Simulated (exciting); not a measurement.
## Core excitons at the Sn L₃ edge of SnS (Herzenbergite)

Wanted: the near-edge spectrum and the bound core excitons at the Sn L₃ edge of SnS (Herzenbergite).

Calculated with exciting sodium; X-ray absorption, core-level Bethe-Salpeter equation, exchange and statically screened direct term, Tamm-Dancoff, all-electron LAPW+lo LDA.

The database entry behind the starting cell lists a temperature of 905 K, so it need not match the best structure at ambient conditions.

### Step 1. The starting structure

It takes space group Cmcm (No. 63, orthorhombic). Conventional cell: a = 4.148 Å, b = 11.480 Å, c = 4.177 Å, α = 90.00°, β = 90.00°, γ = 90.00°. Sn has 5 S at 2.63 to 2.96 Å nearest. Nearest to S lie 5 Sn at 2.63 to 2.96 Å. Farther neighbours and most contacts between anions are not listed.

Coordinates:

```
Sn S
1.0
     2.07400   -5.74000    0.00000
     2.07400    5.74000    0.00000
     0.00000    0.00000    4.17700
Sn S
2 2
Direct
  0.12000 0.88000 0.75000
  0.88000 0.12000 0.25000
  0.34900 0.65100 0.75000
  0.65100 0.34900 0.25000
```

Differences between curves are given as r.m.s. difference over r.m.s. height.

### Step 2. Ground state

The species files are the program's own, with muffin-tin radii set in the input.

The input, input.xml:

```
<input>
  <title>SnS</title>
  <structure speciespath="." autormt="false" epslat="1.0e-5">
    <crystal>
      <basevect>3.9192919818 -10.8470279534 0.0000000000</basevect>
      <basevect>3.9192919818 10.8470279534 0.0000000000</basevect>
      <basevect>0.0000000000 0.0000000000 7.8933860211</basevect>
    </crystal>
    <species speciesfile="Sn.xml" rmt="2.300">
      <atom coord="0.1200000000 0.8800000000 0.7500000000"/>
      <atom coord="0.8800000000 0.1200000000 0.2500000000"/>
    </species>
    <species speciesfile="S.xml" rmt="2.300">
      <atom coord="0.3490000000 0.6510000000 0.7500000000"/>
      <atom coord="0.6510000000 0.3490000000 0.2500000000"/>
    </species>
  </structure>
  <groundstate do="fromscratch" xctype="LDA_PW" ngridk="4 4 3" rgkmax="7" gmaxvr="14" nempty="8" swidth="0.001" maxscl="100" epsengy="1e-5"/>
</input>
```

Started as:

```sh
> OMP_NUM_THREADS=1 mpirun -n 2 exciting
```

The log of the run:

```text
EXCITING SODIUM started
********************************************************************************
* Ground-state run starting from atomic densities                              *
********************************************************************************
+ Starting initialization                                                      +
 Lattice vectors (cartesian) :
      3.9192919818    -10.8470279534      0.0000000000
      3.9192919818     10.8470279534      0.0000000000
      0.0000000000      0.0000000000      7.8933860211
 Reciprocal lattice vectors (cartesian) :
      0.8015714747     -0.2896270450      0.0000000000
      0.8015714747      0.2896270450     -0.0000000000
     -0.0000000000      0.0000000000      0.7960063388
 Unit cell volume                           :     671.1378252086
 Brillouin zone volume                      :       0.3695965331
 Species :    1 (Sn)
     parameters loaded from                 :    Sn.xml
     name                                   :    tin
     nuclear charge                         :     -50.00000000
     electronic charge                      :      50.00000000
     atomic mass                            :  216395.09200000
     muffin-tin radius                      :       2.30000000
     # of radial points in muffin-tin       :     400
     atomic positions (lattice) :
       1 :   0.00000000  0.00000000  0.00000000
       2 :   0.76000000  0.24000000  0.50000000
 Species :    2 (S)
     parameters loaded from                 :    S.xml
     name                                   :    sulphur
     nuclear charge                         :     -16.00000000
     electronic charge                      :      16.00000000
     atomic mass                            :   58452.74216000
     muffin-tin radius                      :       2.30000000
     # of radial points in muffin-tin       :     300
     atomic positions (lattice) :
       1 :   0.22900000  0.77100000  0.00000000
       2 :   0.53100000  0.46900000  0.50000000
 Total number of atoms per unit cell        :       4
 Spin treatment                             :    spin-unpolarised
 Number of Bravais lattice symmetries       :       8
 Number of crystal symmetries               :       8
 k-point grid                               :       4    4    3
 Total number of k-points                   :      14
 k-point set is reduced with crystal symmetries
 R^MT_min * |G+k|_max (rgkmax)              :       7.00000000
 Species with R^MT_min                      :       1 (Sn)
 Maximum |G+k| for APW functions            :       3.04347826
 Maximum |G| for potential and density      :      14.00000000
 G-vector grid sizes                        :      54    54    36
 Total number of G-vectors                  :   31163
 Maximum angular momentum used for
     APW functions                          :       8
     computing H and O matrix elements      :       8
     potential and density                  :       8
     inner part of muffin-tin               :       2
 Total nuclear charge                       :    -132.00000000
 Total electronic charge                    :     132.00000000
 Total core charge                          :      80.00000000
 Total valence charge                       :      52.00000000
 Number of empty states                     :       8
 Total number of valence states             :      35
 Maximum Hamiltonian size                   :     369
 Maximum number of plane-waves              :     327
 Total number of local-orbitals             :      42
 Exchange-correlation type                  :       3
     Perdew-Wang, Phys. Rev. B 45, 13244 (1992)
 Smearing scheme                            :    Gaussian
 Smearing width                             :       0.00100000
 Using multisecant Broyden potential mixing
+ Ending initialization                                                        +
********************************************************************************
* Groundstate module started                                                   *
********************************************************************************
 Output level for this task is set to normal
+ Self-consistent loop started                                                 +
 Density and potential initialised from atomic data
+ SCF iteration number :    1                                                  +
 Total energy                               :    -13136.09958834
 _______________________________________________________________
 Fermi energy                               :         0.17927836
 Kinetic energy                             :     13800.44953834
 Coulomb energy                             :    -26567.80417249
 Exchange energy                            :      -356.67440075
 Correlation energy                         :       -12.07055344
 DOS at Fermi energy (states/Ha/cell)       :         0.00000000
 Electron charges :
     core                                   :        80.00000000
     core leakage                           :         0.00088630
     valence                                :        52.00000000
     interstitial                           :         7.67116391
     charge in muffin-tin spheres :
                  atom     1    Sn          :        47.15213790
                  atom     2    Sn          :        47.15213790
                  atom     3     S          :        15.01228015
                  atom     4     S          :        15.01228015
     total charge in muffin-tins            :       124.32883609
     total charge                           :       132.00000000
 Estimated fundamental gap                  :         0.03492238
        valence-band maximum at   14      0.5000  0.5000  0.3333
     conduction-band minimum at   14      0.5000  0.5000  0.3333
[... further iterations ...]
| Convergence targets achieved. Performing final SCF iteration                 +
 Total energy                               :    -13143.59141549
 _______________________________________________________________
 Fermi energy                               :         0.17391323
 Kinetic energy                             :     13793.92606212
 Coulomb energy                             :    -26568.84482636
 Exchange energy                            :      -356.60754096
 Correlation energy                         :       -12.06511029
 DOS at Fermi energy (states/Ha/cell)       :         0.00000000
 Electron charges :
     core                                   :        80.00000000
     core leakage                           :         0.00087649
     valence                                :        52.00000000
     interstitial                           :         8.02130500
     charge in muffin-tin spheres :
                  atom     1    Sn          :        47.28300759
                  atom     2    Sn          :        47.28300759
                  atom     3     S          :        14.70633991
                  atom     4     S          :        14.70633991
     total charge in muffin-tins            :       123.97869500
     total charge                           :       132.00000000
 Estimated fundamental gap                  :         0.02131625
        valence-band maximum at   14      0.5000  0.5000  0.3333
     conduction-band minimum at    7      0.5000  0.5000  0.0000
+ Self-consistent loop stopped                                                 +
 STATE.OUT is written
********************************************************************************
* Groundstate module stopped                                                   *
********************************************************************************
 Total time spent (seconds)                 :        40.81
| EXCITING SODIUM stopped                                                      =
```

The job ended after 42 s (2 MPI ranks of Arm Neoverse V1, shared host).

The mesh shows a gap of 0.58 eV. Core levels (Dirac, from the valence top):

```csv
atom,level,energy (eV)
Sn,2s1/2,-4367.2
Sn,2p1/2,-4081.3
Sn,2p3/2,-3851.0
Sn,3s1/2,-838.4
Sn,3p1/2,-722.1
Sn,3p3/2,-680.0
Sn,3d3/2,-473.7
Sn,3d5/2,-465.0
Sn,4s1/2,-128.7
```

### Step 3. A richer basis for the empty states

Each species file gets more local orbitals, built from u and its energy derivative at 0.15 Ha and u at 0.9 Ha.

input.xml is that of step 2.

The input, SPECIES.xml, added lines:

```
<lo l="L">  <!-- L = 0, 1, 2 -->
  <wf matchingOrder="0" trialEnergy="0.1500" searchE="false"/>
  <wf matchingOrder="1" trialEnergy="0.1500" searchE="false"/>
  <wf matchingOrder="0" trialEnergy="0.9000" searchE="false"/>
</lo>
```

Started as:

```sh
> OMP_NUM_THREADS=1 mpirun -n 2 exciting
```

The log of the run:

```text
EXCITING SODIUM started
********************************************************************************
* Ground-state run starting from atomic densities                              *
********************************************************************************
+ Starting initialization                                                      +
[... lattice and species ...]
 Spin treatment                             :    spin-unpolarised
 Number of Bravais lattice symmetries       :       8
[...]
valence-band maximum at   14      0.5000  0.5000  0.3333
     conduction-band minimum at    7      0.5000  0.5000  0.0000
+ Self-consistent loop stopped                                                 +
 STATE.OUT is written
********************************************************************************
* Groundstate module stopped                                                   *
********************************************************************************
 Total time spent (seconds)                 :        40.76
| EXCITING SODIUM stopped                                                      =
[key lines of the parts left out:]
Total energy                               :    -13143.59195068
Fermi energy                               :         0.17415140
```

The job ended after 42 s (2 MPI ranks).

Against the first ground state the total energy moves by -4 meV an atom and the gap by 0.00 eV.

[end of part 1 of 3]

[Banner, clock and machine lines of the logs are left out without a mark of their own.]

[Logs are printed without paths, hosts, clocks, repeated set-up lines and the standing remarks that a program may print on its own settings, such as how far it seeks lower states.]

[Hosts, paths, dates, database ids (printed as entryN), source tags and the programs' standing remarks are cut or masked in the printed files.]
